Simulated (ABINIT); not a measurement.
Two runs on CsGeCl3 (R3m).

It takes space group R3m (No. 160, trigonal). The conventional cell has a = 7.694 Å, b = 7.694 Å, c = 9.535 Å, α = 90.00°, β = 90.00°, γ = 120.00°. Cs has 12 Cl at 3.86 to 3.90 Å nearest. Nearest to Ge lie 3 Cl at 2.37 Å. Nearest to Cl lie 2 Ge at 2.37 to 3.10 Å and 4 Cs at 3.86 to 3.90 Å. Farther neighbours and most contacts between anions are not listed.

```
Cs Ge Cl
1.0
     3.84682    2.22096    3.17830
    -3.84682    2.22096    3.17830
     0.00000   -4.44192    3.17830
Cs Ge Cl
1 1 3
Direct
  0.99840 0.99840 0.99840
  0.51553 0.51553 0.51553
  0.49671 0.49671 0.94864
  0.49671 0.94864 0.49671
  0.94864 0.49671 0.49671
```

The cell and positions are those that the Materials Project relaxed with its own functionals (PBE, PBE+U or r2SCAN), kept fixed. Spin-orbit coupling is left out unless a run names it.

The first (ABINIT, G0W0 on LDA, norm-conserving files, 2×2×2 mesh, 224 bands, screening to 130.6 eV, Godby-Needs plasmon pole) moved the gap on the mesh from 1.98 eV to 3.63 eV.

**Question.** What gap does the second give (ABINIT, evGW on LDA, norm-conserving files, 2×2×2 mesh, 224 bands, screening to 130.6 eV, Godby-Needs plasmon pole, carried to self-consistency)?

4.27 eV, that is +0.63 eV from the first. Updating W too weakens the screening and widens the gap further.

The 2×2×2 mesh is coarse for this cell, which bears on the long-range parts of exchange and screening.

In the updated screening the q = 0 part is built from Kohn-Sham bands under a rigid shift, the other q from the quasiparticle levels.

Wall times in the study that this comes from, which may hold more runs than are used here (ABINIT, LDA, CsGeCl3, 5 atoms, cutoff 56 Ha), all on 4 MPI ranks of Intel Xeon 6975P-C (Granite Rapids), shared host:

| run | k-mesh | bands | screening cutoff | frequencies | runs | wall time |
| --- | --- | --- | --- | --- | --- | --- |
| SCF | 4×4×4 | – | – | – | 1 | 2 min |
| states at fixed density | 2×2×2 | 246 | – | – | 1 | 4.2 min |
| screening | 2×2×2 | 224 | 4.8 Ha | plasmon pole | 1 | 2.2 min |
| G0W0 self-energy | 2×2×2 | 224 | 4.8 Ha | plasmon pole | 1 | 25 s |
| screening, one cycle | 2×2×2 | 224 | 4.8 Ha | plasmon pole | 6 | 27 s to 1.8 min each |
| evGW self-energy, one cycle | 2×2×2 | 224 | 4.8 Ha | plasmon pole | 3 | 4 to 4.2 min each |

Each time is that of one step. Some steps read the files of earlier runs, which need not all be listed here.

[Paths, hosts, dates, memory and timing lines, banners, echoed tables and standing remarks are left out of the program output.]

[Logs are printed without paths, hosts, clocks, repeated set-up lines and the standing remarks that a program may print on its own settings, such as how far it seeks lower states.]

[Runs of the session that timed out or met a known fault of the program may be left out.]

[Hosts, paths, dates, database ids (printed as entryN), source tags and the programs' standing remarks are cut or masked in the printed files.]

[G0W0 gaps are taken among the corrected bands and points alone; a level outside them can change the order at an edge.]

[Where the unnamed code stands beside ABINIT at settings called matched, ABINIT's density can come from a denser mesh and the files from another edition; pairs whose starting gaps differed by over 0.03 eV were left out, so agreement reads better than it is.]
